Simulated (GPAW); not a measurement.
**Cost against accuracy in the optics of SiC (Moissanite)**

How far do the settings move the optical read-outs of SiC (Moissanite)?

Calculated with GPAW 26.7.0; DFT, LDA, plane-wave PAW (GPAW data sets), scalar-relativistic, RPA, optical limit.

### Step 1. The structure

It takes space group P6_3mc (No. 186, hexagonal). The conventional cell has a = 3.076 Å, b = 3.076 Å, c = 5.048 Å, α = 90.00°, β = 90.00°, γ = 120.00°. Nearest to Si lie 4 C at 1.87 to 1.94 Å. Nearest to C lie 4 Si at 1.87 to 1.94 Å. Farther neighbours are not listed.

### Step 2. Ground state

First the ground state: is it a metal or has it a gap?

This step: DFT, LDA, plane-wave PAW (GPAW data sets), scalar-relativistic, ground state (GPAW 26.7.0).

Input file gs.py:

```python
from ase import Atoms
from ase.dft.bandgap import bandgap
from gpaw import GPAW, PW, FermiDirac

atoms = Atoms(['Si', 'Si', 'C', 'C'],
              cell=[[3.076000000000, 0.000000000000, 0.000000000000],
                    [-1.538000000000, 2.663894142000, 0.000000000000],
                    [0.000000000000, 0.000000000000, 5.048000000000]],
              scaled_positions=[[0.666666666700, 0.333333333300, 0.500000000000],
                                [0.333333333300, 0.666666666700, 0.000000000000],
                                [0.666666666700, 0.333333333300, 0.885000000000],
                                [0.333333333300, 0.666666666700, 0.385000000000]],
              pbc=[True, True, True])
atoms.calc = GPAW(mode=PW(500), xc='LDA', kpts={'size': (9, 9, 5), 'gamma': True},
                  occupations=FermiDirac(0.05), maxiter=150, txt='gs.txt')
print('energy (eV)', atoms.get_potential_energy())
print('Fermi level (eV)', atoms.calc.get_fermi_level())
print('valence electrons', atoms.calc.get_number_of_electrons())
print('gap (eV)', bandgap(atoms.calc, output=None)[0])
print('direct gap (eV)', bandgap(atoms.calc, direct=True, output=None)[0])
atoms.calc.write('gs.gpw')
```

On the command line:

```console
> OMP_NUM_THREADS=1 python gs.py
```

Numbers of over 12 decimals in the logs are rounded to 6 here.

The program printed:

```text
__  _  _
 | _ |_)|_||  |
 |__||  | ||/\| - 26.7.0

Versions:
  Python: 3.12.14
  ASE:    3.29.0
  Numpy:  2.5.5
  Scipy:  1.18.1
  Libxc:  7.0.0

Input parameters:
  mode=PW(ecut=500.0),
  kpts=MonkhorstPack(size=(9, 9, 5), gamma=True),
  maxiter=150,
  occupations=Occupations(name='fermi-dirac', width=0.05, fixmagmom=False),
  xc=XC(name='LDA')

Diagonalizing LCAO Hamiltonian
Converting LCAO to pw mode

           C

[...]
|         12 |        15.794 |     0.000 |
|         13 |        16.920 |     0.000 |

Gap: 2.208 eV
Transition (v -> c):
  (s=0, k=0, n=7, [0.00, 0.00, 0.00]) -> (s=0, k=26, n=8, [0.33, 0.33, 0.00])
Direct/indirect transitions are different
Direct gap: 4.015 eV
Transition at: (s=0, k=39, n=7, [0.44, 0.00, 0.00])

--- standard output ---
energy (eV) -33.125044
Fermi level (eV) 9.577100
valence electrons 16.0
gap (eV) 2.207859
direct gap (eV) 4.015455
[key lines of the parts left out:]
Converged in 8 steps
Free energy:     -33.125044
dipole moment: (0.000014, -0.000011, -8.917587)  # |e|*Ang
```

The job ended after 9.1 s (1 thread of Arm Neoverse V2, shared host; peak memory 0.15 GiB).

Numbers from this step:

```
energy                 : -33.13 eV
Fermi energy           : 9.577 eV
gap on the k-mesh      : 2.208 eV
direct gap on the mesh : 4.015 eV
electrons              : 16
```

There is a gap, 2.21 eV on this mesh (points off the mesh can give less), so no carriers' term is needed.

### Step 3. Bands for the response

At the fixed density, many empty bands are solved on the mesh of the response, since the spectrum sums over them.

This step: DFT, LDA, plane-wave PAW (GPAW data sets), scalar-relativistic, bands at fixed density (GPAW 26.7.0).

Input file nscf.py:

```python
from ase.dft.bandgap import bandgap
from gpaw import GPAW, FermiDirac

calc = GPAW('gs.gpw').fixed_density(kpts={'size': (12, 12, 6), 'gamma': True}, nbands=46, convergence={'bands': 40},
                                    occupations=FermiDirac(0.001), txt='nscf.txt')
print('gap (eV)', bandgap(calc, output=None)[0])
print('direct gap (eV)', bandgap(calc, direct=True, output=None)[0])
print('top band over the Fermi level (eV)', min(calc.get_eigenvalues(kpt=k)[39] for k in range(len(calc.get_ibz_k_points()))) - calc.get_fermi_level())
calc.write('full.gpw', mode='all')
```

On the command line:

```console
> OMP_NUM_THREADS=1 python nscf.py
```

The program printed:

```text
Diagonalizing LCAO Hamiltonian
Converting LCAO to pw mode
convergence criteria:
- Maximum integral of absolute [eigenst]ate change: 4e-08 eV^2 / valence electron
maximum number of iterations: 150

SCF iterations
|iter     |      energy | eigst |  dens |
|iter:   1||             | +3.68 |       |
|iter:   2||             | +2.41 |       |
|iter:   3||             | +1.41 |       |
[...]
|iter:  11||             | -6.31 |       |
|iter:  12||             | -7.06 |       |
|iter:  13||             | -7.64c|       |
SCF steps: 13
  __  _  _
 | _ |_)|_||  |
 |__||  | ||/\| - 26.7.0

Versions:
  Python: 3.12.14
  ASE:    3.29.0
  Numpy:  2.5.5
  Scipy:  1.18.1
  Libxc:  7.0.0

Input parameters:
  mode=PW(ecut=500.0),
  convergence={'bands': 40},
  gpts=array([16, 16, 27]),
  kpts=MonkhorstPack(size=(12, 12, 6), gamma=True),
  maxiter=150,
  nbands=46,
  occupations=Occupations(name='fermi-dirac', width=0.001, fixmagmom=False),
  parallel={},
  xc=XC(name='LDA')

--- standard output ---
gap (eV) 2.207859
direct gap (eV) 3.979272
top band over the Fermi level (eV) 33.285319
```

It took 80 s on 1 thread; peak memory 0.24 GiB.

This step gave:

```
direct gap on the mesh : 3.979 eV
```

### Step 4. Dielectric function, RPA

Local fields let the induced charge screen the field inside the cell, which as a rule lowers ε, most along directions where the density is uneven.

This step: DFT, LDA, plane-wave PAW (GPAW data sets), scalar-relativistic, RPA, optical limit (GPAW 26.7.0).

Input file df.py:

```python
from gpaw.response.df import DielectricFunction

df = DielectricFunction('full.gpw', frequencies={'type': 'nonlinear', 'domega0': 0.03, 'omega2': 8},
                        ecut=50,
                        eta=0.15,
                        nbands=40,
                        txt='df.txt')
for direction in ['x', 'z']:
    df.get_dielectric_function(xc='RPA', direction=direction, filename=f'df_{direction}.csv')
```

On the command line:

```console
> OMP_NUM_THREADS=1 python df.py
```

The program printed:

```text
Using integrator: PointIntegrator
NonLinearFrequencyDescriptor(from 0.000 to 54.791 eV, 477 points)
Nonperiodic BCs:  [False False False]
Using integrator: PointIntegrator
NonLinearFrequencyDescriptor(from 0.000 to 54.791 eV, 477 points)
Nonperiodic BCs:  [False False False]

Calculating chi0 body with:
    Ground state adapter containing:
    Number of spins: 1
    Number of kpoints: 864
    Number of irreducible kpoints: 100
    Number of completely occupied states: 8
    Number of partially occupied states: 8

    Linear response parametrization:
    q_c: [0.0, 0.0, 0.0]
[...]
Calculating chi0 optical extensions with:
    Ground state adapter containing:
    Number of spins: 1
    Number of kpoints: 864
    Number of irreducible kpoints: 100
    Number of completely occupied states: 8
    Number of partially occupied states: 8

    Linear response parametrization:
    Number of frequency points: 477
    Planewave cutoff: 50.0
    Number of bands: 40
    Number of planewaves: 35
    Broadening (eta): 0.15
Integrating chi0 head and wings.

Symmetries of q_c:
    Direct symmetries (Uq -> q): 6
    Indirect symmetries (TUq -> q): 6
In total 12 allowed symmetries.

100 groups of equivalent kpoints. 88.425926% reduction.

Integral kind: spectral function wings
```

Wall time 8.3 s (1 thread); peak memory 0.23 GiB.

This step gave:

* electronic dielectric constant ε∞, mean over x, y and z (by symmetry where fewer were run): 6.912
* main peak of Im epsilon, first axis: 6.182 eV

Values under the direct gap are tails of Lorentzian lines. The Im ε by photon energy; read off at these points:

```
photon energy (eV)   E ∥ x   E ∥ z
              0.00       0       0
              0.50  0.0161  0.0202
              1.00  0.0333  0.0420
              1.50  0.0530  0.0676
              2.00  0.0771  0.0998
              2.50   0.108   0.144
              3.00   0.153   0.211
              3.50   0.223   0.329
              4.00   0.351   0.595
              4.50   0.723    1.82
              5.00    2.56    8.55
              5.50    5.11    10.6
              6.00    14.6    13.6
              6.18    16.2    16.5
              6.33    14.7    19.6
              6.50    13.7    16.0
              7.00    14.8    13.3
              7.21    15.4    14.9
              7.50    12.3    15.2
              8.00    11.2    9.63
              8.50    9.91    7.92
              9.00    9.45    7.85
              9.50    6.06    6.17
             10.00    5.66    4.94
             10.50    5.10    3.68
             11.00    4.22    3.32
             11.50    3.41    3.10
             12.00    2.98    3.11
             12.50    2.17    2.11
             13.00    2.15    2.29
             13.50    1.96    2.07
```

The Im ε (E ∥ x) has its highest peak at 6.18 eV. 

### Step 5. Scissors of 0.4 eV

The gap is opened by hand; the transitions move up and the static response falls.

df.py: that of step 4 with these lines changed.

```diff
@@ -6,2 +6,3 @@
                         nbands=40,
+                        eshift=0.4,
                         txt='df.txt')
```

On the command line:

```console
> OMP_NUM_THREADS=1 python df.py
```

The program printed:

```text
Using integrator: PointIntegrator
NonLinearFrequencyDescriptor(from 0.000 to 54.791 eV, 477 points)
Nonperiodic BCs:  [False False False]
Using integrator: PointIntegrator
NonLinearFrequencyDescriptor(from 0.000 to 54.791 eV, 477 points)
Nonperiodic BCs:  [False False False]

Calculating chi0 body with:
    Ground state adapter containing:
    Number of spins: 1
    Number of kpoints: 864
    Number of irreducible kpoints: 100
    Number of completely occupied states: 8
    Number of partially occupied states: 8

    Linear response parametrization:
    q_c: [0.0, 0.0, 0.0]
[...]
Calculating chi0 optical extensions with:
    Ground state adapter containing:
    Number of spins: 1
    Number of kpoints: 864
    Number of irreducible kpoints: 100
    Number of completely occupied states: 8
    Number of partially occupied states: 8

    Linear response parametrization:
    Number of frequency points: 477
    Planewave cutoff: 50.0
    Number of bands: 40
    Number of planewaves: 35
    Broadening (eta): 0.15
Integrating chi0 head and wings.

Symmetries of q_c:
    Direct symmetries (Uq -> q): 6
    Indirect symmetries (TUq -> q): 6
In total 12 allowed symmetries.

100 groups of equivalent kpoints. 88.425926% reduction.

Integral kind: spectral function wings
```

Wall time 8.4 s (1 thread); peak memory 0.23 GiB.

This step gave:

* electronic dielectric constant ε∞, mean over x, y and z (by symmetry where fewer were run): 6.616
* main peak of Im epsilon, first axis: 6.581 eV

The runs together, line E ∥ x. Im ε, E ∥ x against photon energy; read off at these points:

```csv
photon energy (eV),base run,scissors of 0.4 eV
0.00,0,0
0.50,0.0161,0.0136
1.00,0.0333,0.0280
1.50,0.0530,0.0442
2.00,0.0771,0.0635
2.50,0.108,0.0878
3.00,0.153,0.121
3.50,0.223,0.168
4.00,0.351,0.245
4.50,0.723,0.396
5.00,2.56,0.900
5.50,5.11,2.74
6.00,14.6,6.42
6.18,16.2,10.4
6.50,13.7,15.6
6.60,13.8,16.1
7.00,14.8,13.8
7.21,15.4,14.5
7.50,12.3,15.0
8.00,11.2,11.5
8.50,9.91,11.0
9.00,9.45,9.74
9.50,6.06,9.27
10.00,5.66,6.12
10.50,5.10,5.16
11.00,4.22,5.21
11.50,3.41,3.89
12.00,2.98,3.40
12.50,2.17,2.79
13.00,2.15,2.30
13.50,1.96,2.14
```

ε∞ goes from 6.91 to 6.62 and the main peak goes from 6.18 to 6.58 eV, at about the same cost with the bands' step included (this step alone took 8.4 s, against 8.3 s).

### Step 6. Scissors of 0.8 eV

df.py: that of step 5 with these lines changed.

```diff
@@ -6,3 +6,3 @@
                         nbands=40,
-                        eshift=0.4,
+                        eshift=0.8,
                         txt='df.txt')
```

On the command line:

```console
> OMP_NUM_THREADS=1 python df.py
```

The program printed:

```text
Using integrator: PointIntegrator
NonLinearFrequencyDescriptor(from 0.000 to 54.791 eV, 477 points)
Nonperiodic BCs:  [False False False]
Using integrator: PointIntegrator
NonLinearFrequencyDescriptor(from 0.000 to 54.791 eV, 477 points)
Nonperiodic BCs:  [False False False]

Calculating chi0 body with:
    Ground state adapter containing:
    Number of spins: 1
    Number of kpoints: 864
    Number of irreducible kpoints: 100
    Number of completely occupied states: 8
    Number of partially occupied states: 8

    Linear response parametrization:
    q_c: [0.0, 0.0, 0.0]
[...]
Calculating chi0 optical extensions with:
    Ground state adapter containing:
    Number of spins: 1
    Number of kpoints: 864
    Number of irreducible kpoints: 100
    Number of completely occupied states: 8
    Number of partially occupied states: 8

    Linear response parametrization:
    Number of frequency points: 477
    Planewave cutoff: 50.0
    Number of bands: 40
    Number of planewaves: 35
    Broadening (eta): 0.15
Integrating chi0 head and wings.

Symmetries of q_c:
    Direct symmetries (Uq -> q): 6
    Indirect symmetries (TUq -> q): 6
In total 12 allowed symmetries.

100 groups of equivalent kpoints. 88.425926% reduction.

Integral kind: spectral function wings
```

Wall time 8.4 s (1 thread); peak memory 0.23 GiB.

Numbers from this step:

| Property | Result |
| --- | --- |
| electronic dielectric constant ε∞, mean over x, y and z (by symmetry where fewer were run) | 6.349 |
| main peak of Im epsilon, first axis | 6.983 eV |

The runs together, line E ∥ x. Table of Im ε, E ∥ x by photon energy; read off at these points:

```
photon energy (eV)  base run  scissors of 0.8 eV
              0.00         0                   0
              0.50    0.0161              0.0116
              1.00    0.0333              0.0238
              1.50    0.0530              0.0373
              2.00    0.0771              0.0530
              2.50     0.108              0.0724
              3.00     0.153              0.0975
              3.50     0.223               0.132
              4.00     0.351               0.184
              4.50     0.723               0.269
              5.00      2.56               0.451
              5.50      5.11                1.17
              6.00      14.6                3.07
              6.18      16.2                4.15
              6.50      13.7                8.41
              7.00      14.8                16.1
              7.21      15.4                14.0
              7.50      12.3                14.3
              8.00      11.2                15.4
              8.50      9.91                10.9
              9.00      9.45                10.8
              9.50      6.06                9.37
             10.00      5.66                8.47
             10.50      5.10                6.19
             11.00      4.22                4.80
             11.50      3.41                5.09
             12.00      2.98                3.66
             12.50      2.17                3.23
             13.00      2.15                2.49
             13.50      1.96                2.36
```

ε∞ goes from 6.91 to 6.35 and the main peak goes from 6.18 to 6.98 eV, at about the same cost with the bands' step included (this step alone took 8.4 s, against 8.3 s).

### Step 7. Scissors of 1.2 eV

A scissors shift moves all empty bands up rigidly, as a cheap stand-in for the quasiparticle correction.

df.py: that of step 6 with these lines changed.

```diff
@@ -6,3 +6,3 @@
                         nbands=40,
-                        eshift=0.8,
+                        eshift=1.2,
                         txt='df.txt')
```

On the command line:

```console
> OMP_NUM_THREADS=1 python df.py
```

The program printed:

```text
Using integrator: PointIntegrator
NonLinearFrequencyDescriptor(from 0.000 to 54.791 eV, 477 points)
Nonperiodic BCs:  [False False False]
Using integrator: PointIntegrator
NonLinearFrequencyDescriptor(from 0.000 to 54.791 eV, 477 points)
Nonperiodic BCs:  [False False False]

Calculating chi0 body with:
    Ground state adapter containing:
    Number of spins: 1
    Number of kpoints: 864
    Number of irreducible kpoints: 100
    Number of completely occupied states: 8
    Number of partially occupied states: 8

    Linear response parametrization:
    q_c: [0.0, 0.0, 0.0]
[...]
Calculating chi0 optical extensions with:
    Ground state adapter containing:
    Number of spins: 1
    Number of kpoints: 864
    Number of irreducible kpoints: 100
    Number of completely occupied states: 8
    Number of partially occupied states: 8

    Linear response parametrization:
    Number of frequency points: 477
    Planewave cutoff: 50.0
    Number of bands: 40
    Number of planewaves: 35
    Broadening (eta): 0.15
Integrating chi0 head and wings.

Symmetries of q_c:
    Direct symmetries (Uq -> q): 6
    Indirect symmetries (TUq -> q): 6
In total 12 allowed symmetries.

100 groups of equivalent kpoints. 88.425926% reduction.

Integral kind: spectral function wings
```

Wall time 8.4 s (1 thread); peak memory 0.23 GiB.

Read-outs, printed or worked out from the files:

| Quantity | Value |
| --- | --- |
| electronic dielectric constant ε∞, mean over x, y and z (by symmetry where fewer were run) | 6.107 |
| main peak of Im epsilon, first axis | 7.382 eV |

The runs together, line E ∥ x. The Im ε, E ∥ x by photon energy; read off at these points:

```
photon energy (eV)  base run  scissors of 1.2 eV
              0.00         0                   0
              0.50    0.0161             0.00995
              1.00    0.0333              0.0204
              1.50    0.0530              0.0318
              2.00    0.0771              0.0449
              2.50     0.108              0.0606
              3.00     0.153              0.0804
              3.50     0.223               0.107
              4.00     0.351               0.143
              4.50     0.723               0.200
              5.00      2.56               0.297
              5.50      5.11               0.521
              6.00      14.6                1.58
              6.18      16.2                2.51
              6.50      13.7                3.64
              7.00      14.8                11.0
              7.21      15.4                14.7
              7.38      13.7                16.2
              7.50      12.3                15.1
              8.00      11.2                14.5
              8.50      9.91                15.0
              9.00      9.45                10.9
              9.50      6.06                10.4
             10.00      5.66                9.06
             10.50      5.10                7.31
             11.00      4.22                6.17
             11.50      3.41                4.80
             12.00      2.98                4.84
             12.50      2.17                3.59
             13.00      2.15                3.02
             13.50      1.96                2.28
```

ε∞ goes from 6.91 to 6.11 and the main peak goes from 6.18 to 7.38 eV, at about the same cost with the bands' step included (this step alone took 8.4 s, against 8.3 s).

(Continued in part 2 of 2.)

[Machine, clock and banner lines and Python warnings are left out of the logs.]

[Logs are printed without paths, hosts, clocks, repeated set-up lines and the standing remarks that a program may print on its own settings, such as how far it seeks lower states.]

[Hosts, paths, dates, database ids (printed as entryN), source tags and the programs' standing remarks are cut or masked in the printed files.]
